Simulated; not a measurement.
**What SF6 (Im-3m) distorts into**

Wanted: the energy along a soft mode of SF6 (Im-3m) and the structure at the end.

Calculated with an electronic-structure code; DFT PBEsol, scalar-relativistic, plane waves, PAW.

## (1) The starting structure

It takes space group Im-3m (No. 229, cubic). The conventional cell has a = 6.321 Å, b = 6.321 Å, c = 6.321 Å, α = 90.00°, β = 90.00°, γ = 90.00°. S has 6 F at 1.58 Å nearest. Nearest to F lie 1 S at 1.58 Å. Farther neighbours and most contacts between anions are not listed.

## (2) Zone-centre response

The cell comes from relaxations at this level that are not shown. The zone centre is the only wavevector solved here; it holds the modes that light can see, as far as symmetry allows. The response to a homogeneous field gives the Born charges and the dielectric tensor, and its change with displacement the Raman tensors.

input.yaml reads:

```yaml
crystal:
  lattice:
    - [-3.1604623201, 3.1604623201, 3.1604623201]
    - [3.1604623201, -3.1604623201, 3.1604623201]
    - [3.1604623201, 3.1604623201, -3.1604623201]
  atoms:
    - { symbol: S, position: [0.0, 0.0, 0.0] }
    - { symbol: F, position: [0.7497239877, 0.7497239877, 0.0] }
    - { symbol: F, position: [0.2502760123, 0.2502760123, 0.0] }
    - { symbol: F, position: [0.0, 0.2502760123, 0.2502760123] }
    - { symbol: F, position: [0.0, 0.7497239877, 0.7497239877] }
    - { symbol: F, position: [0.7497239877, 0.0, 0.7497239877] }
    - { symbol: F, position: [0.2502760123, 0.0, 0.2502760123] }
kpoints:
  mp_grid: { grid: [4, 4, 4] }
hamiltonian:
  xc: pbesol
scf:
  occupations: { method: fixed }
output:
  eigenvalues: true
phonons:
  method: dfpt
  dielectric: true
  rigid_motions: translations
  raman: true
```

On the command line:

```
$ dft run input.yaml --threads 4 --pin off --max-ram 7168MiB --backend cpu --events-out ev --progress --plain --runs-dir out
```

Numbers of over 12 decimals in the logs are rounded to 6 here.

Log:

```text
Engine: dft, x86_64-unknown-linux-gnu
Pseudopotentials: kind: paw
Pseudopotential: S, paw, valence charge 6, recommended cutoff 420 eV (normal), S.paw
Pseudopotential: F, paw, valence charge 7, recommended cutoff 420 eV (normal), F.paw
Functional definition: PBEsol
  exchange = pbesol_x
  correlation = pbesol_c
Crystal: 7 atoms, lattice volume = 126.273 Å³
Basis set: ecut = 420 eV, 2491 PW (Γ), exchange–correlation on 80×80×80 points (8 copies of the dense FFT grid, shifted against one another)
Bands: 31, of which v1, the nominal top of the filled ones, is band 24 counted from 1 (23 counted from 0)
Symmetry: 48 space group operations
k-points: 24 of 64 (irreducible under 2 space group operations, time reversal used)
Non-local potential: S, projectors of the file, l = 0: 2, l = 1: 2, l = 2: 2
Non-local potential: F, projectors of the file, l = 0: 2, l = 1: 2, l = 2: 1
PAW form: soft (Blöchl's): semilocal exchange-correlation on the pseudo side does not see the compensation charge
PAW frozen core: S, regenerated for the run's functional, and the local potential with it (the file was generated under x = pbe(κ = 0.804, μ = 0.219515), c = pbe(β = 0.066725))
PAW frozen core: F, regenerated for the run's functional, and the local potential with it (the file was generated under x = pbe(κ = 0.804, μ = 0.219515), c = pbe(β = 0.066725))
PAW one-centre angular grid: S, 110 points (default); XC on 64 Gauss nodes
PAW one-centre angular grid: F, 110 points (default); XC on 64 Gauss nodes
Initial density: superposition of atomic densities (neutral atoms: chi_scale 0, normalization atom), corrected by the library's trained network
Initial wavefunctions: pseudopotential atomic-orbital guess
Functional: x = pbesol(κ = 0.804, μ = 0.123457), c = pbesol(β = 0.046)
SCF iter   1: F=—  HF=-5683.877121 eV  |F-HF|=—  |Δ(HF+E_count)|=         —  Δρ=1.10e-2  dr2=6.56e-2  ethr=1.77e-3  ⟨swp⟩=4.3  Hψ=3308  notcnv=0  defer=117
preconditioner: auto → Resta (q_TF=auto, 2.322 Å⁻¹)  ε∞=2.4  [insulator: Δε(μ)=6.423 eV  Ē_g=19.019 eV  n_scr=18 (ndim 8)  ℏωp=22.9 eV  f_vac=0.460  ε∞_Penn≈2.4]
SCF iter   2: F=—  HF=-5683.863133 eV  |F-HF|=—  |Δ(HF+E_count)|=   1.40e-2  Δρ=2.88e-3  dr2=4.61e-3  ethr=1.37e-4  ⟨swp⟩=2.2  Hψ=1369  notcnv=0  defer=116
SCF iter   3: F=—  HF=-5683.864574 eV  |F-HF|=—  |Δ(HF+E_count)|=   1.44e-3  Δρ=1.44e-3  dr2=8.23e-4  ethr=9.60e-6  ⟨swp⟩=2.2  Hψ=1115  notcnv=0  defer=118
SCF iter   4: F=—  HF=-5683.864900 eV  |F-HF|=—  |Δ(HF+E_count)|=   3.27e-4  Δρ=1.87e-4  dr2=2.89e-5  ethr=1.71e-6  ⟨swp⟩=2.8  Hψ=1309  notcnv=0  defer=116
SCF iter   5: F=—  HF=-5683.864916 eV  |F-HF|=—  |Δ(HF+E_count)|=   1.58e-5  Δρ=3.91e-5  dr2=1.81e-6  ethr=6.03e-8  ⟨swp⟩=2.2  Hψ=1179  notcnv=0  defer=108
SCF iter   6: F=—  HF=-5683.864916 eV  |F-HF|=—  |Δ(HF+E_count)|=   6.76e-8  Δρ=4.57e-6  dr2=2.05e-8  ethr=3.76e-9  ⟨swp⟩=2.8  Hψ=1356  notcnv=0  defer=90
SCF iter   7: F=—  HF=-5683.864916 eV  |F-HF|=—  |Δ(HF+E_count)|=   3.42e-8  Δρ=9.68e-7  dr2=8.78e-10  ethr=4.27e-11  ⟨swp⟩=2.2  Hψ=1158  notcnv=0  defer=90
SCF iter   8: F=-5683.864916 eV  HF=-5683.864916 eV  |F-HF|=4.73e-11  |Δ(HF+E_count)|=   1.64e-9  Δρ=9.35e-8  dr2=1.14e-11  ethr=1.00e-12  ⟨swp⟩=12.5  Hψ=4990  notcnv=0
SCF 1 converged in 8 iterations: F = -5683.864916 eV  dr2 = 1.14e-11
  greatest PAW one-centre occupation: 0.936 electrons in one spin orbital (limit 2), on the F atom at site 2 (counted from 0), in its partial waves of l = 0
DFPT response loops at Γ: preconditioner auto → none (the input reference at scf.mixing.eps_inf says where Resta's filter doesn't serve); β = 0.50; Broyden in place of MSR1
── the response to a field inside a basis, on 4×4×4 k-points: an SCF that follows is theirs, and a resumed run solves both again ──
Bands: 25, of which v1, the nominal top of the filled ones, is band 24 counted from 1 (23 counted from 0)
k-points: 6 of 64
Initial density: handed on by an earlier stage of this run
Initial wavefunctions: pseudopotential atomic-orbital guess (no wavefunctions were taken with the density)
Eigensolver: Dense (6 Hₖ)
SCF iter   1: F=—  HF=-5683.838061 eV  |F-HF|=—  |Δ(HF+E_count)|=         —  Δρ=4.61e-4  dr2=5.77e-5  ethr=1.00e-1
preconditioner: auto → Resta (q_TF=auto, 2.322 Å⁻¹)  ε∞=3.4  [insulator: Δε(μ)=6.606 eV  Ē_g=14.738 eV  n_scr=18 (ndim 8)  ℏωp=22.9 eV  f_vac=0.460  ε∞_Penn≈3.4]
SCF iter   2: F=—  HF=-5683.838044 eV  |F-HF|=—  |Δ(HF+E_count)|=   1.67e-5  Δρ=1.60e-4  dr2=1.11e-5  ethr=1.20e-7
SCF iter   3: F=—  HF=-5683.838044 eV  |F-HF|=—  |Δ(HF+E_count)|=   1.73e-7  Δρ=6.32e-5  dr2=1.51e-6  ethr=2.32e-8
SCF iter   4: F=—  HF=-5683.838044 eV  |F-HF|=—  |Δ(HF+E_count)|=   1.85e-8  Δρ=8.38e-6  dr2=1.28e-7  ethr=3.15e-9
SCF iter   5: F=—  HF=-5683.838044 eV  |F-HF|=—  |Δ(HF+E_count)|=   2.58e-8  Δρ=2.26e-6  dr2=7.06e-9  ethr=2.66e-10
SCF iter   6: F=-5683.838044 eV  HF=-5683.838044 eV  |F-HF|=2.33e-10  |Δ(HF+E_count)|=   1.69e-9  Δρ=3.03e-7  dr2=9.10e-11  ethr=1.47e-11
SCF 1 converged in 6 iterations: F = -5683.838044 eV  dr2 = 9.10e-11
  greatest PAW one-centre occupation: 0.936 electrons in one spin orbital (limit 2), on the F atom at site 5 (counted from 0), in its partial waves of l = 0
DFPT response loops at Γ: mixed as the last ones told, above
DFPT response loops at Γ: mixed as the last ones told, above
DFPT response loops at Γ: mixed as the last ones told, above
SCF converged after 8 iterations
Free energy (F): -5683.864916 eV
Harris-Foulkes:  -5683.864916 eV  (|F-HF|=4.73e-11)
Internal energy: -5683.864916 eV  (E = F + TS)
E sigma→0 (E₀):  -5683.864916 eV
Fermi energy:    -3.906925 eV
--- Per-component energies (eV) ---
  E_band       = -560.582289
  E_kinetic    = 1354.377981
  E_local      = -5821.156244  (includes V_loc(G=0)·N_el)
  E_nonlocal   = 466.997691
  E_hartree    = 2266.551673
  E_xc         = -565.898721
  E_vxc        = -693.542274  (∫ρ·V_xc dr)
  E_paw        = -1746.123095  (= ΣΔE_a)
  E_vpaw       = -400.375215  (= ΣTr[D̂ρ^β])
  E_aug_tail   = 0.012359  (compensation charges beyond the density's cutoff)
  E_ewald      = -1638.943165
  E_core_change = 0.316605  (= ΣΔE_core)
  E_smearing   = -0.000000  (= −TS)
  E_closure    = -0.000000  (closes the sum)
  Σ components = -5683.864916   (vs F -5683.864916, Δ=0.00e0)
--- Band table (eV; the first three rows and the last of 24) ---
  k-point 0: bands = [... 20 lower, -5.0924, -3.9069, -3.9069, -3.9069, 2.5328, 6.1452, 8.0403, 8.0403, ... 3 higher]
  k-point 1: bands = [... 20 lower, -5.0470, -3.9342, -3.9238, -3.9231, 2.8380, 6.3828, 7.7392, 7.9006, ... 3 higher]
  k-point 2: bands = [... 20 lower, -4.9843, -3.9638, -3.9428, -3.9393, 3.1631, 6.7774, 7.4514, 7.7072, ... 3 higher]
  k-point 23: bands = [... 20 lower, -4.9665, -3.9305, -3.9305, -3.9305, 3.0094, 7.9911, 7.9911, 7.9911, ... 3 higher]
--- Phonons (Γ-DFPT): 3 representative perturbations + reference, on 24 of 64 k-points (Σ response iterations 12) ---
  k mesh reduced under 2 symmetry operations, with k and −k counted as one. Each operation leaves every solved perturbation unchanged. A smaller set is not considered because the run solves the response to a homogeneous field
  ASR residual: 7.807e-5 → 0.000e0 eV/Å²; symmetrization residual: 6.615e-6 eV/Å²
  ASR residual per site (eV/Å²): 1.55e-5 7.81e-5 7.81e-5 7.81e-5 7.81e-5 7.81e-5 7.81e-5
  Γ frequencies (cm⁻¹): -11.30 -11.30 -11.30 0.00 0.00 0.00 322.09 322.09 322.09 488.74 488.74 488.74 570.75 570.75 570.75 600.08 600.08 725.87 863.36 863.36 863.36
  ε∞ (high-frequency dielectric tensor):
        1.577929     0.000000     0.000000
       -0.000000     1.577929    -0.000000
       -0.000000    -0.000000     1.577929
  softest optical mode at Γ: -11.30 cm⁻¹; the repairs (sum rule, projections) moved no ω² at Γ by more than (1.76 cm⁻¹)²
  Born effective charges Z* (e; rows j = field, columns β = displacement):
    site 0:
         3.73797   -0.00000   -0.00000
         0.00000    3.73797   -0.00000
         0.00000   -0.00000    3.73797
    site 1:
        -0.41679    0.00000    0.00000
         0.00000   -0.41679   -0.00000
        -0.00000    0.00000   -1.03541
    site 2:
        -0.41679    0.00000    0.00000
         0.00000   -0.41679    0.00000
         0.00000   -0.00000   -1.03541
    site 3:
        -1.03541    0.00000   -0.00000
        -0.00000   -0.41679    0.00000
        -0.00000    0.00000   -0.41679
    site 4:
        -1.03541    0.00000    0.00000
        -0.00000   -0.41679    0.00000
         0.00000    0.00000   -0.41679
    site 5:
        -0.41679   -0.00000   -0.00000
        -0.00000   -1.03541   -0.00000
        -0.00000   -0.00000   -0.41679
    site 6:
        -0.41679    0.00000   -0.00000
         0.00000   -1.03541   -0.00000
         0.00000   -0.00000   -0.41679
  Z* charge neutrality: 2.387e-5 e pre-enforcement
  k-mesh period / interband length: 21.9 Å / 0.76 Å = 29.00 at k = (0.0000, 0.0000, 0.0000), direct gap 6.440 eV — 14 or more, which is no proof of convergence
  Raman tensors (in the event stream and the table raman_tensors.tsv): an entry may err by 6.8e-3 Å², one of the second-order susceptibility by 9.6e-21 pm/V (basis, points and sum rule); their sum over the sites missed zero by 1.333e-15 Å² ahead of its enforcement
  optical modes at Γ without the LO–TO term, one row a degenerate level:
      ω (cm⁻¹)  modes    IR ((D/Å)²/amu)  static Raman (Å⁴/amu)  depolarisation
        -11.30      3             0.0000                 0.0000               —
        322.09      3             0.0000                 0.0000               —
        488.74      3             0.0000                 6.4893           0.750
        570.75      3             2.4884                 0.0000               —
        600.08      2             0.0000                11.4382           0.750
        725.87      1             0.0000                46.2103           0.000
        863.36      3            38.0185                 0.0000               —
  optical modes at Γ + LO–TO along q̂ = [1.0000, 0.0000, 0.0000]:
      ω (cm⁻¹)  modes    IR ((D/Å)²/amu)  static Raman (Å⁴/amu)  depolarisation
        -11.30      3             0.0000                 0.0000               —
        322.09      3             0.0000                 0.0000               —
        488.74      3             0.0000                 6.4893           0.750
        570.75      2             1.6590                 0.0000               —
        576.58      1             0.4681                 0.0000               —
        600.08      2             0.0000                11.4382           0.750
        725.87      1             0.0000                46.2103           0.000
        863.36      2            25.3457                 0.0000               —
        939.81      1            13.0342                 0.0000               —
  optical modes at Γ + LO–TO along q̂ = [0.0000, 1.0000, 0.0000]:
      ω (cm⁻¹)  modes    IR ((D/Å)²/amu)  static Raman (Å⁴/amu)  depolarisation
        -11.30      3             0.0000                 0.0000               —
        322.09      3             0.0000                 0.0000               —
        488.74      3             0.0000                 6.4893           0.750
        570.75      2             1.6590                 0.0000               —
        576.58      1             0.4681                 0.0000               —
        600.08      2             0.0000                11.4382           0.750
        725.87      1             0.0000                46.2103           0.000
        863.36      2            25.3457                 0.0000               —
        939.81      1            13.0342                 0.0000               —
  optical modes at Γ + LO–TO along q̂ = [0.0000, 0.0000, 1.0000]:
      ω (cm⁻¹)  modes    IR ((D/Å)²/amu)  static Raman (Å⁴/amu)  depolarisation
        -11.30      3             0.0000                 0.0000               —
        322.09      3             0.0000                 0.0000               —
        488.74      3             0.0000                 6.4893           0.750
        570.75      2             1.6590                 0.0000               —
        576.58      1             0.4681                 0.0000               —
        600.08      2             0.0000                11.4382           0.750
        725.87      1             0.0000                46.2103           0.000
        863.36      2            25.3457                 0.0000               —
        939.81      1            13.0342                 0.0000               —
```

Run time: 57 s. Hardware: 4 threads of Intel Xeon Platinum 8488C (Sapphire Rapids), shared host; peak memory 1.5 GiB; 3.2 min of CPU time.

A gap read on the k-mesh alone can miss the band edges.

Numbers from this step:

```yaml
gap_on_the_k_mesh: 6.440 eV
volume_per_atom: 18.04 Å³
sum_rule_residual_before_enforcement: 7.81e-5 eV/Å²
miss_of_the_charge_sum_rule: 2.39e-5 e
point_group: m-3m
highest_optical_mode_at_the_zone_centre_no_lo_to_term: 863.4 cm⁻¹
lowest_optical_zone_centre_mode: -11.3 cm⁻¹
mean_high_frequency_dielectric_constant: 1.578
largest_born_charge_third_of_the_trace: 3.738 e
top_of_the_zone_centre_spectrum_with_the_field: 939.8 cm⁻¹
```

Without the LO-TO term. Patterns of degenerate modes are one choice out of their space. The modes at Γ (shares of kinetic energy by element, %) (negative means imaginary):

```csv
mode,frequency (cm⁻¹),symmetry,S %,F %
1,-11.3,T1g,0,100
2,-11.3,T1g,0,100
3,-11.3,T1g,0,100
4,0.0,acoustic,22,78
5,0.0,acoustic,22,78
6,0.0,acoustic,22,78
7,322.1,T2u,0,100
8,322.1,T2u,0,100
9,322.1,T2u,0,100
10,488.7,T2g,0,100
11,488.7,T2g,0,100
12,488.7,T2g,0,100
13,570.8,T1u,16,84
14,570.8,T1u,16,84
15,570.8,T1u,16,84
16,600.1,Eg,0,100
17,600.1,Eg,0,100
18,725.9,A1g,0,100
19,863.4,T1u,62,38
20,863.4,T1u,62,38
21,863.4,T1u,62,38
```

Displacements in mode 8 (322.1 cm⁻¹), the largest set to 1:
```
S1   0.00  0.00  0.00
F2  -0.36 -1.00  0.00
F3  -0.36 -1.00  0.00
F4   0.00  1.00  0.63
F5   0.00  1.00  0.63
F6   0.36  0.00 -0.63
F7   0.36  0.00 -0.63
```

Displacements in mode 20 (863.4 cm⁻¹), the largest set to 1:
```
S1   1.00  0.00  0.00
F2  -0.07  0.00  0.00
F3  -0.07  0.00  0.00
F4  -0.71  0.00  0.00
F5  -0.71  0.00  0.00
F6  -0.07  0.00  0.00
F7  -0.07  0.00  0.00
```

Before it was imposed, the acoustic sum rule was missed by 7.8e-5 eV/Å² and the charge sum rule by 2.4e-5 e. Small misses are needed for a sound result but don't prove that mesh and cutoff are converged. The lowest optical mode is imaginary, 11.3i cm⁻¹, so the energy falls along it.

[end of part 1 of 2]

[Logs are printed without paths, hosts, clocks, repeated set-up lines and the standing remarks that a program may print on its own settings, such as how far it seeks lower states.]

[Hosts, paths, dates, database ids (printed as entryN), source tags and the programs' standing remarks are cut or masked in the printed files.]
